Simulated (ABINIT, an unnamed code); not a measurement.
# Quasiparticle gap of CsCaH3 (Pm-3m) in ABINIT, part 2 of 3

How does a plane-wave GW calculation on CsCaH3 (Pm-3m) run from the first input to the gap?

ABINIT 10.8.3.22 (patched build); LDA and many-body steps on it, plane waves. Known limits of the many-body steps: not at the basis limit; no spin-orbit coupling; coarse k mesh.

So far. Step 2 (Ground state): The gap is direct, at (0.500, 0.500, 0.000).

### 3. Bands along the symmetry lines

Level of this step: DFT, LDA, plane waves, norm-conserving pseudopotentials (ABINIT).

The cheap functional maps the bands first; the places of the edges decide which points the dearer methods must see.

run.abi

```
acell 3*1.0 Angstrom
rprim 
  4.621186000000 0.000000000000 0.000000000000
  0.000000000000 4.621186000000 0.000000000000
  0.000000000000 0.000000000000 4.621186000000
ntypat 3
znucl 55 20 1
natom 5
typat 1 2 3 3 3
xred 
  0.000000000000 0.000000000000 0.000000000000
  0.500000000000 0.500000000000 0.500000000000
  0.500000000000 0.000000000000 0.500000000000
  0.000000000000 0.500000000000 0.500000000000
  0.500000000000 0.500000000000 0.000000000000
pp_dirpath "pseudos"
pseudos "Cs.upf, Ca.upf, H.upf"
ecut 31
iscf -2
irdden 1
kptopt 0
nkpt 50
kpt 
  0.00000000 0.00000000 0.00000000
  0.00000000 0.06250000 0.00000000
  0.00000000 0.12500000 0.00000000
  0.00000000 0.18750000 0.00000000
  0.00000000 0.25000000 0.00000000
  0.00000000 0.31250000 0.00000000
  0.00000000 0.37500000 0.00000000
  0.00000000 0.43750000 0.00000000
  0.00000000 0.50000000 0.00000000
  0.06250000 0.50000000 0.00000000
  0.12500000 0.50000000 0.00000000
  0.18750000 0.50000000 0.00000000
  0.25000000 0.50000000 0.00000000
  0.31250000 0.50000000 0.00000000
  0.37500000 0.50000000 0.00000000
  0.43750000 0.50000000 0.00000000
  0.50000000 0.50000000 0.00000000
  0.43750000 0.43750000 0.00000000
  0.37500000 0.37500000 0.00000000
  0.31250000 0.31250000 0.00000000
  0.25000000 0.25000000 0.00000000
  0.18750000 0.18750000 0.00000000
  0.12500000 0.12500000 0.00000000
  0.06250000 0.06250000 0.00000000
  0.00000000 0.00000000 0.00000000
  0.06250000 0.06250000 0.06250000
  0.12500000 0.12500000 0.12500000
  0.18750000 0.18750000 0.18750000
  0.25000000 0.25000000 0.25000000
  0.31250000 0.31250000 0.31250000
  0.37500000 0.37500000 0.37500000
  0.43750000 0.43750000 0.43750000
  0.50000000 0.50000000 0.50000000
  0.43750000 0.50000000 0.43750000
  0.37500000 0.50000000 0.37500000
  0.31250000 0.50000000 0.31250000
  0.25000000 0.50000000 0.25000000
  0.18750000 0.50000000 0.18750000
  0.12500000 0.50000000 0.12500000
  0.06250000 0.50000000 0.06250000
  0.00000000 0.50000000 0.00000000
  0.50000000 0.50000000 0.50000000
  0.50000000 0.50000000 0.43750000
  0.50000000 0.50000000 0.37500000
  0.50000000 0.50000000 0.31250000
  0.50000000 0.50000000 0.25000000
  0.50000000 0.50000000 0.18750000
  0.50000000 0.50000000 0.12500000
  0.50000000 0.50000000 0.06250000
  0.50000000 0.50000000 0.00000000
istwfk *1
nband 18
nbdbuf 2
tolwfr 1e-08
nstep 40
prtwf 0
prtvol 0
indata_prefix "in"
outdata_prefix "out"
tmpdata_prefix "tmp"
```

Started as:

```bash
abinit run.abi > log
```

Numbers of over 12 decimals in the logs are rounded to 6 here.

Output:

```text
.Version 10.8.3.22 of ABINIT. v10.8.2 released Aug 2026.

 Symmetries : space group Pm -3 m (#221); Bravais cP (primitive cubic)
[... echo of the input left out ...]
== DATASET  1 ==================================================================
-   mpi_nproc: 1, omp_nthreads: -1 (-1 if OMP is not activated)

--- !DatasetInfo
iteration_state: {dtset: 1, }
dimensions: {natom: 5, nkpt: 50, mband: 18, nsppol: 1, nspinor: 1, nspden: 1, mpw: 5528, }
cutoff_energies: {ecut:  31.0, pawecutdg:  -1.0, }
electrons: {nelect:   2.20000000E+01, charge:   0.00000000E+00, occopt:   1.00000000E+00, tsmear:   1.00000000E-02, }

 Real(R)+Recip(G) space primitive vectors, cartesian coordinates (Bohr,Bohr^-1):
 R(1)=  8.7327759  0.0000000  0.0000000  G(1)=  0.1145111  0.0000000  0.0000000
 R(2)=  0.0000000  8.7327759  0.0000000  G(2)=  0.0000000  0.1145111  0.0000000
 R(3)=  0.0000000  0.0000000  8.7327759  G(3)=  0.0000000  0.0000000  0.1145111
 Unit cell volume ucvol=  6.6597350E+02 bohr^3
 Angles (23,13,12)=  9.00000000E+01  9.00000000E+01  9.00000000E+01 degrees

 getcut: wavevector=  0.0000  0.0000  0.0000  ngfft=  45  45  45
         ecut(hartree)=     31.000   => boxcut(ratio)=   2.01027

--- Pseudopotential description ------------------------------------------------
- Cs Generated using ONCVPSP code by D. R. Hamann
- 55.00000   9.00000  201201                  znucl, zion, pspdat
12 -1012 3 -1 2328                            pspcod,pspxc,lmax,lloc,mmax
     nproj     2     2     2     2
  pspatm : epsatm=   21.68725381
         --- l  ekb(1:nproj) -->
             0    6.247599    0.778427
             1    6.343167    0.797067
             2    3.778962    0.917083
[...]
pspatm: atomic psp has been read  and splines computed

- Ca Generated using ONCVPSP code by D. R. Hamann
- 20.00000  10.00000  180309                  znucl, zion, pspdat
12 -1012 2 -1 1724                            pspcod,pspxc,lmax,lloc,mmax
     nproj     2     2     2     0
  pspatm : epsatm=   12.51424511
         --- l  ekb(1:nproj) -->
[...]
pspatm: atomic psp has been read  and splines computed

- H Generated using ONCVPSP code by D. R. Hamann
-  1.00000   1.00000  180309                  znucl, zion, pspdat
12 -1012 1 -1 1180                            pspcod,pspxc,lmax,lloc,mmax
     nproj     2     1     0     0
  pspatm : epsatm=    0.35439867
         --- l  ekb(1:nproj) -->
[...]
1   -0.275071
 pspatm: atomic psp has been read  and splines computed

--------------------------------------------------------------------------------

================================================================================
 prteigrs : about to open file out_EIG
 Non-SCF case, kpt    1 (  0.00000  0.00000  0.00000), residuals and eigenvalues=
  7.21E-09  4.20E-09  3.96E-09  5.82E-09  5.35E-09  5.10E-09  5.54E-09  9.06E-09
[...]
Non-SCF case, kpt   49 (  0.50000  0.50000  0.06250), residuals and eigenvalues=
[...]
Non-SCF case, kpt   50 (  0.50000  0.50000  0.00000), residuals and eigenvalues=
[...]
-2.1507E-01 -1.9791E-01 -3.6100E-03  5.1210E-02  5.1210E-02  1.5447E-01
  2.0678E-01  2.0678E-01  2.3605E-01  2.6472E-01  3.2050E-01  3.6196E-01

--- !ResultsGS
iteration_state: {dtset: 1, }
comment   : Summary of ground state results
lattice_vectors:
- [  8.7327759,   0.0000000,   0.0000000, ]
- [  0.0000000,   8.7327759,   0.0000000, ]
- [  0.0000000,   0.0000000,   8.7327759, ]
lattice_lengths: [   8.73278,    8.73278,    8.73278, ]
lattice_angles: [ 90.000,  90.000,  90.000, ] # degrees, (23, 13, 12)
lattice_volume:   6.6597350E+02
convergence: {deltae:  0.000E+00, res2:  0.000E+00, residm:  9.991E-09, diffor:  0.000E+00, }
etotal    :  -6.39152226E+01
entropy   :   0.00000000E+00
fermie    :   5.12095198E-02
cartesian_stress_tensor: null
pressure_GPa: null
xred      :
- [  0.0000E+00,   0.0000E+00,   0.0000E+00, Cs]
- [  5.0000E-01,   5.0000E-01,   5.0000E-01, Ca]
- [  5.0000E-01,   0.0000E+00,   5.0000E-01,  H]
- [  0.0000E+00,   5.0000E-01,   5.0000E-01,  H]
- [  5.0000E-01,   5.0000E-01,   0.0000E+00,  H]
cartesian_forces: null
force_length_stats: {min: null, max: null, mean: null, }

 Integrated electronic density in atomic spheres:
 ------------------------------------------------
 Atom  Sphere_radius  Integrated_density
[...]
================================================================================

 ----iterations are completed or convergence reached----

 Mean square residual over all n,k,spin=   69.116E-10; max=  99.907E-10
 reduced coordinates (array xred) for    5 atoms
[...]
0.000000000000      0.500000000000      0.500000000000
       0.500000000000      0.500000000000      0.000000000000

 cartesian coordinates (angstrom) at end:
    1      0.000000     0.000000     0.000000
    2      2.310593     2.310593     2.310593
    3      2.310593     0.000000     2.310593
    4      0.000000     2.310593     2.310593
    5      2.310593     2.310593     0.000000
 length scales=  1.889726125908  1.889726125908  1.889726125908 bohr
              =  1.000000000000  1.000000000000  1.000000000000 angstroms
 prteigrs : about to open file out_EIG
 Eigenvalues (hartree) for nkpt=  50  k points:
 kpt#   1, nband= 18, wtk=  1.00000, kpt=  0.0000  0.0000  0.0000 (reduced coord)
[...]
kpt#   2, nband= 18, wtk=  1.00000, kpt=  0.0000  0.0625  0.0000 (reduced coord)
[...]
kpt#   3, nband= 18, wtk=  1.00000, kpt=  0.0000  0.1250  0.0000 (reduced coord)
[...]
kpt#  49, nband= 18, wtk=  1.00000, kpt=  0.5000  0.5000  0.0625 (reduced coord)
[...]
0.32145    0.36234
 kpt#  50, nband= 18, wtk=  1.00000, kpt=  0.5000  0.5000  0.0000 (reduced coord)
  -1.36914   -0.68978   -0.68087   -0.68087   -0.67988   -0.21507   -0.21507   -0.19791
  -0.00361    0.05121    0.05121    0.15447    0.20678    0.20678    0.23605    0.26472
   0.32050    0.36196

== END DATASET(S) ==============================================================
================================================================================

 -outvars: echo values of variables after computation  --------
            nband          18
             nkpt          50
          spgroup         221
 [... the other variables as echoed above ...]

 Calculation completed.
```

This step gave:

```
gap                        : 2.810 eV
k of the valence top       : 0.5, 0.5, 0
k of the conduction bottom : 0.5, 0.5, 0
least direct gap           : 2.810 eV
```

The gap is 2.810 eV, as in the run before at this level.

The electronic bands at the labelled points (eV, zero at the top of the highest filled band):

```csv
point,band 8,band 9,band 10,band 11,band 12,band 13,band 14,band 15
Γ,-6.86,-2.81,-0.67,-0.67,5.36,5.36,5.36,6.32
halfway,-6.84,-2.21,-0.54,-0.54,5.19,5.19,5.40,5.52
X,-6.83,-1.24,-0.88,-0.40,4.71,5.14,5.14,5.40
halfway,-6.80,-1.29,-0.47,-0.32,3.65,4.57,4.63,5.17
M,-6.78,-1.49,0.00,0.00,2.81,4.23,4.23,5.03
halfway,-6.82,-1.78,-0.56,-0.32,4.20,4.73,5.09,5.15
Γ,-6.86,-2.81,-0.67,-0.67,5.36,5.36,5.36,6.32
halfway,-7.03,-1.44,-0.42,-0.42,3.83,4.47,4.47,6.14
R,-7.16,-0.60,-0.60,-0.60,4.46,4.46,4.46,4.77
halfway,-7.00,-1.05,-0.52,-0.36,3.67,4.36,4.42,5.54
X,-6.83,-1.24,-0.88,-0.40,4.71,5.14,5.14,5.40
jump to R,-7.16,-0.60,-0.60,-0.60,4.46,4.46,4.46,4.77
halfway,-6.98,-1.10,-0.32,-0.32,3.59,4.37,4.37,5.12
M,-6.78,-1.49,0.00,0.00,2.81,4.23,4.23,5.03
```

### 4. Empty states on the mesh, 2×2×2 mesh, 187 bands

The sums over transitions need many empty states on a uniform mesh; this step solves for them.

run.abi

```
acell 3*1.0 Angstrom
rprim 
  4.621186000000 0.000000000000 0.000000000000
  0.000000000000 4.621186000000 0.000000000000
  0.000000000000 0.000000000000 4.621186000000
ntypat 3
znucl 55 20 1
natom 5
typat 1 2 3 3 3
xred 
  0.000000000000 0.000000000000 0.000000000000
  0.500000000000 0.500000000000 0.500000000000
  0.500000000000 0.000000000000 0.500000000000
  0.000000000000 0.500000000000 0.500000000000
  0.500000000000 0.500000000000 0.000000000000
pp_dirpath "pseudos"
pseudos "Cs.upf, Ca.upf, H.upf"
ecut 31
ngkpt 2 2 2
nshiftk 1
shiftk 0 0 0
kptopt 1
chksymbreak 0
iscf -2
irdden 1
istwfk *1
nband 187
nbdbuf 16
tolwfr 1e-09
nstep 60
prtvol 0
indata_prefix "in"
outdata_prefix "out"
tmpdata_prefix "tmp"
```

Started as:

```bash
abinit run.abi > log
```

Output:

```text
.Version 10.8.3.22 of ABINIT. v10.8.2 released Aug 2026.

 Symmetries : space group Pm -3 m (#221); Bravais cP (primitive cubic)
[... echo of the input left out ...]
== DATASET  1 ==================================================================
-   mpi_nproc: 1, omp_nthreads: -1 (-1 if OMP is not activated)

--- !DatasetInfo
iteration_state: {dtset: 1, }
dimensions: {natom: 5, nkpt: 4, mband: 187, nsppol: 1, nspinor: 1, nspden: 1, mpw: 5520, }
cutoff_energies: {ecut:  31.0, pawecutdg:  -1.0, }
electrons: {nelect:   2.20000000E+01, charge:   0.00000000E+00, occopt:   1.00000000E+00, tsmear:   1.00000000E-02, }

 Real(R)+Recip(G) space primitive vectors, cartesian coordinates (Bohr,Bohr^-1):
 R(1)=  8.7327759  0.0000000  0.0000000  G(1)=  0.1145111  0.0000000  0.0000000
 R(2)=  0.0000000  8.7327759  0.0000000  G(2)=  0.0000000  0.1145111  0.0000000
 R(3)=  0.0000000  0.0000000  8.7327759  G(3)=  0.0000000  0.0000000  0.1145111
 Unit cell volume ucvol=  6.6597350E+02 bohr^3
 Angles (23,13,12)=  9.00000000E+01  9.00000000E+01  9.00000000E+01 degrees

 getcut: wavevector=  0.0000  0.0000  0.0000  ngfft=  45  45  45
         ecut(hartree)=     31.000   => boxcut(ratio)=   2.01027

--- Pseudopotential description ------------------------------------------------
- Cs Generated using ONCVPSP code by D. R. Hamann
- 55.00000   9.00000  201201                  znucl, zion, pspdat
12 -1012 3 -1 2328                            pspcod,pspxc,lmax,lloc,mmax
     nproj     2     2     2     2
  pspatm : epsatm=   21.68725381
         --- l  ekb(1:nproj) -->
             0    6.247599    0.778427
             1    6.343167    0.797067
             2    3.778962    0.917083
[...]
pspatm: atomic psp has been read  and splines computed

- Ca Generated using ONCVPSP code by D. R. Hamann
- 20.00000  10.00000  180309                  znucl, zion, pspdat
12 -1012 2 -1 1724                            pspcod,pspxc,lmax,lloc,mmax
     nproj     2     2     2     0
  pspatm : epsatm=   12.51424511
         --- l  ekb(1:nproj) -->
[...]
pspatm: atomic psp has been read  and splines computed

- H Generated using ONCVPSP code by D. R. Hamann
-  1.00000   1.00000  180309                  znucl, zion, pspdat
12 -1012 1 -1 1180                            pspcod,pspxc,lmax,lloc,mmax
     nproj     2     1     0     0
  pspatm : epsatm=    0.35439867
         --- l  ekb(1:nproj) -->
[...]
1   -0.275071
 pspatm: atomic psp has been read  and splines computed

--------------------------------------------------------------------------------

================================================================================
 prteigrs : about to open file out_EIG
 Non-SCF case, kpt    1 (  0.00000  0.00000  0.00000), residuals and eigenvalues=
  1.89E-10  6.45E-10  1.77E-10  2.37E-10  3.10E-10  8.29E-11  8.32E-11  6.90E-10
  8.35E-11  4.81E-11  9.79E-11  8.24E-11  1.58E-10  8.95E-10  5.47E-11  7.66E-11
  6.44E-11  7.91E-11  5.93E-10  6.23E-11  5.65E-11  1.42E-10  1.24E-10  1.49E-10
[...]
-1.3692E+00 -6.9136E-01 -6.7998E-01 -6.7998E-01 -6.7998E-01 -2.0090E-01
 -2.0090E-01 -2.0090E-01 -5.1918E-02  2.6672E-02  2.6672E-02  2.4832E-01
  2.4832E-01  2.4832E-01  2.8335E-01  2.8335E-01  3.1159E-01  3.1159E-01
[...]
2.6793E+00  2.7095E+00  2.7095E+00  2.7095E+00  2.7193E+00  2.7212E+00
  2.7212E+00  2.7627E+00  2.7627E+00  2.7627E+00  2.7972E+00  2.7972E+00
  2.8169E+00
 prteigrs : prtvol=0 or 1, do not print more k-points.

--- !ResultsGS
iteration_state: {dtset: 1, }
comment   : Summary of ground state results
lattice_vectors:
- [  8.7327759,   0.0000000,   0.0000000, ]
- [  0.0000000,   8.7327759,   0.0000000, ]
- [  0.0000000,   0.0000000,   8.7327759, ]
lattice_lengths: [   8.73278,    8.73278,    8.73278, ]
lattice_angles: [ 90.000,  90.000,  90.000, ] # degrees, (23, 13, 12)
lattice_volume:   6.6597350E+02
convergence: {deltae:  0.000E+00, res2:  0.000E+00, residm:  9.933E-10, diffor:  0.000E+00, }
etotal    :  -6.39152226E+01
entropy   :   0.00000000E+00
fermie    :   5.12095198E-02
cartesian_stress_tensor: null
pressure_GPa: null
xred      :
- [  0.0000E+00,   0.0000E+00,   0.0000E+00, Cs]
- [  5.0000E-01,   5.0000E-01,   5.0000E-01, Ca]
- [  5.0000E-01,   0.0000E+00,   5.0000E-01,  H]
- [  0.0000E+00,   5.0000E-01,   5.0000E-01,  H]
- [  5.0000E-01,   5.0000E-01,   0.0000E+00,  H]
cartesian_forces: null
force_length_stats: {min: null, max: null, mean: null, }

 Integrated electronic density in atomic spheres:
 ------------------------------------------------
 Atom  Sphere_radius  Integrated_density
[...]
================================================================================

 ----iterations are completed or convergence reached----

 Mean square residual over all n,k,spin=   38.491E-11; max=  99.332E-11
 reduced coordinates (array xred) for    5 atoms
[...]
0.500000000000      0.500000000000      0.000000000000

 cartesian coordinates (angstrom) at end:
    1      0.000000     0.000000     0.000000
    2      2.310593     2.310593     2.310593
    3      2.310593     0.000000     2.310593
    4      0.000000     2.310593     2.310593
    5      2.310593     2.310593     0.000000
 length scales=  1.889726125908  1.889726125908  1.889726125908 bohr
              =  1.000000000000  1.000000000000  1.000000000000 angstroms
 prteigrs : about to open file out_EIG
 Eigenvalues (hartree) for nkpt=   4  k points:
 kpt#   1, nband=187, wtk=  0.12500, kpt=  0.0000  0.0000  0.0000 (reduced coord)
[...]
2.61526    2.63689    2.63689    2.63689    2.67934    2.67934    2.67934    2.70946
   2.70946    2.70946    2.71934    2.72122    2.72122    2.76267    2.76267    2.76267
   2.79721    2.79722    2.81691
 prteigrs : prtvol=0 or 1, do not print more k-points.

== END DATASET(S) ==============================================================
================================================================================

 -outvars: echo values of variables after computation  --------
            nband         187
             nkpt           4
          spgroup         221
 [... the other variables as echoed above ...]

 Calculation completed.
```

This step gave:

```yaml
gap: 2.810 eV
k_of_the_valence_top: 0.5, 0.5, 0
k_of_the_conduction_bottom: 0.5, 0.5, 0
least_direct_gap: 2.810 eV
k_points_computed: 4
lowest_point_of_the_top_converged_band_above_the_valence_top: 70.3599 eV
```

On this mesh the gap is 2.810 eV.

### 5. Screening, 2×2×2 mesh, 171 bands, screening to 176.9 eV

The RPA dielectric matrix is built and inverted for each q.

This step: RPA screening on LDA, plane waves, norm-conserving pseudopotentials.

run.abi: that of step 4 with these lines changed.

```diff
@@ -23,10 +23,11 @@
 chksymbreak 0
-iscf -2
-irdden 1
 istwfk *1
-nband 187
-nbdbuf 16
-tolwfr 1e-09
-nstep 60
-prtvol 0
+occopt 1
+irdwfk 1
+optdriver 3
+nband 171
+ecuteps 6.5
+inclvkb 2
+awtr 1
+symchi 1
 indata_prefix "in"
```

Started as:

```bash
abinit run.abi > log
```

Output:

```text
.Version 10.8.3.22 of ABINIT. v10.8.2 released Aug 2026.

 Symmetries : space group Pm -3 m (#221); Bravais cP (primitive cubic)
[... echo of the input left out ...]
== DATASET  1 ==================================================================
-   mpi_nproc: 1, omp_nthreads: -1 (-1 if OMP is not activated)

--- !DatasetInfo
iteration_state: {dtset: 1, }
dimensions: {natom: 5, nkpt: 4, mband: 171, nsppol: 1, nspinor: 1, nspden: 1, mpw: 5520, }
cutoff_energies: {ecut:  31.0, pawecutdg:  -1.0, }
electrons: {nelect:   2.20000000E+01, charge:   0.00000000E+00, occopt:   1.00000000E+00, tsmear:   1.00000000E-02, }

 SCREENING: Calculation of the susceptibility and dielectric matrices

 Based on a program developped by R.W. Godby, V. Olevano, G. Onida, and L. Reining.
 Incorporated in ABINIT by V. Olevano, G.-M. Rignanese, and M. Torrent.
.Using double precision arithmetic ; gwpc =  8

[... cell and pseudopotentials left out ...]
--------------------------------------------------------------------------------

 ==== K-mesh for the wavefunctions ====
 Number of points in the irreducible wedge :     4
[... list of points left out ...]
 Together with 48 symmetry operations and time-reversal symmetry
 yields     8 points in the full Brillouin Zone.

 ==== Q-mesh for the screening function ====
 Number of points in the irreducible wedge :     4
[... list of points left out ...]
 Together with 48 symmetry operations and time-reversal symmetry
 yields     8 points in the full Brillouin Zone.

 setmesh: FFT mesh size selected  =    32x   32x   32
          total number of points  =        32768

 vcoul_init : cutoff-mode = AUXILIARY_FUNCTION
 q-points for optical limit:   1
     1)      0.000010    0.000020    0.000030

- screening: taking advantage of time-reversal symmetry
- Maximum band index for partially occupied states nbvw = 11
- Remaining bands to be divided among processors   nbcw = 160
- Number of bands treated by each node ~160

 Number of electrons calculated from density =   22.0000; Expected =   22.0000
 average of density, n =  0.033034
 r_s =    1.9334
 omega_plasma =   17.5323 [eV]

 calculating chi0 at frequencies [eV] :
  1    0.000000E+00    0.000000E+00
  2    0.000000E+00    1.753228E+01

--------------------------------------------------------------------------------
  q-point number  1        q = ( 0.000000, 0.000000, 0.000000) [r.l.u.]
--------------------------------------------------------------------------------
[... chi0 elements left out ...]
 For q-point:  0.000010 0.000020 0.000030
  dielectric constant =   4.3415
  dielectric constant without local fields =   4.8955

  Average fulfillment of the sum rule on Im[epsilon] for q-point    1 :     81.62  [%]
[... wings left out ...]
  q-point number  2        q = ( 0.500000, 0.000000, 0.000000) [r.l.u.]
--------------------------------------------------------------------------------
[... chi0 elements left out ...]
  Average fulfillment of the sum rule on Im[epsilon] for q-point    2 :     86.11  [%]

 [... 2 further q-points ...]
```

This step gave:

```
ε∞ with local fields, on this mesh, along the program's q direction : 4.341
the same without local fields                                       : 4.896
plasma frequency                                                    : 17.53 eV
plane waves in the screening matrix                                 : 515
```

Local fields lower ε∞ by 11 %. On a Γ-centred mesh this coarse the value itself is usually too large, while a short band sum pulls it down.

(Continued in part 3 of 3.)

[Paths, hosts, dates, memory and timing lines, banners, echoed tables and standing remarks are left out of the program output.]

[Logs are printed without paths, hosts, clocks, repeated set-up lines and the standing remarks that a program may print on its own settings, such as how far it seeks lower states.]

[Runs of the session that timed out or met a known fault of the program may be left out.]

[Hosts, paths, dates, database ids (printed as entryN), source tags and the programs' standing remarks are cut or masked in the printed files.]

[G0W0 gaps are taken among the corrected bands and points alone; a level outside them can change the order at an edge.]

[Where the unnamed code stands beside ABINIT at settings called matched, ABINIT's density can come from a denser mesh and the files from another edition; pairs whose starting gaps differed by over 0.03 eV were left out, so agreement reads better than it is.]
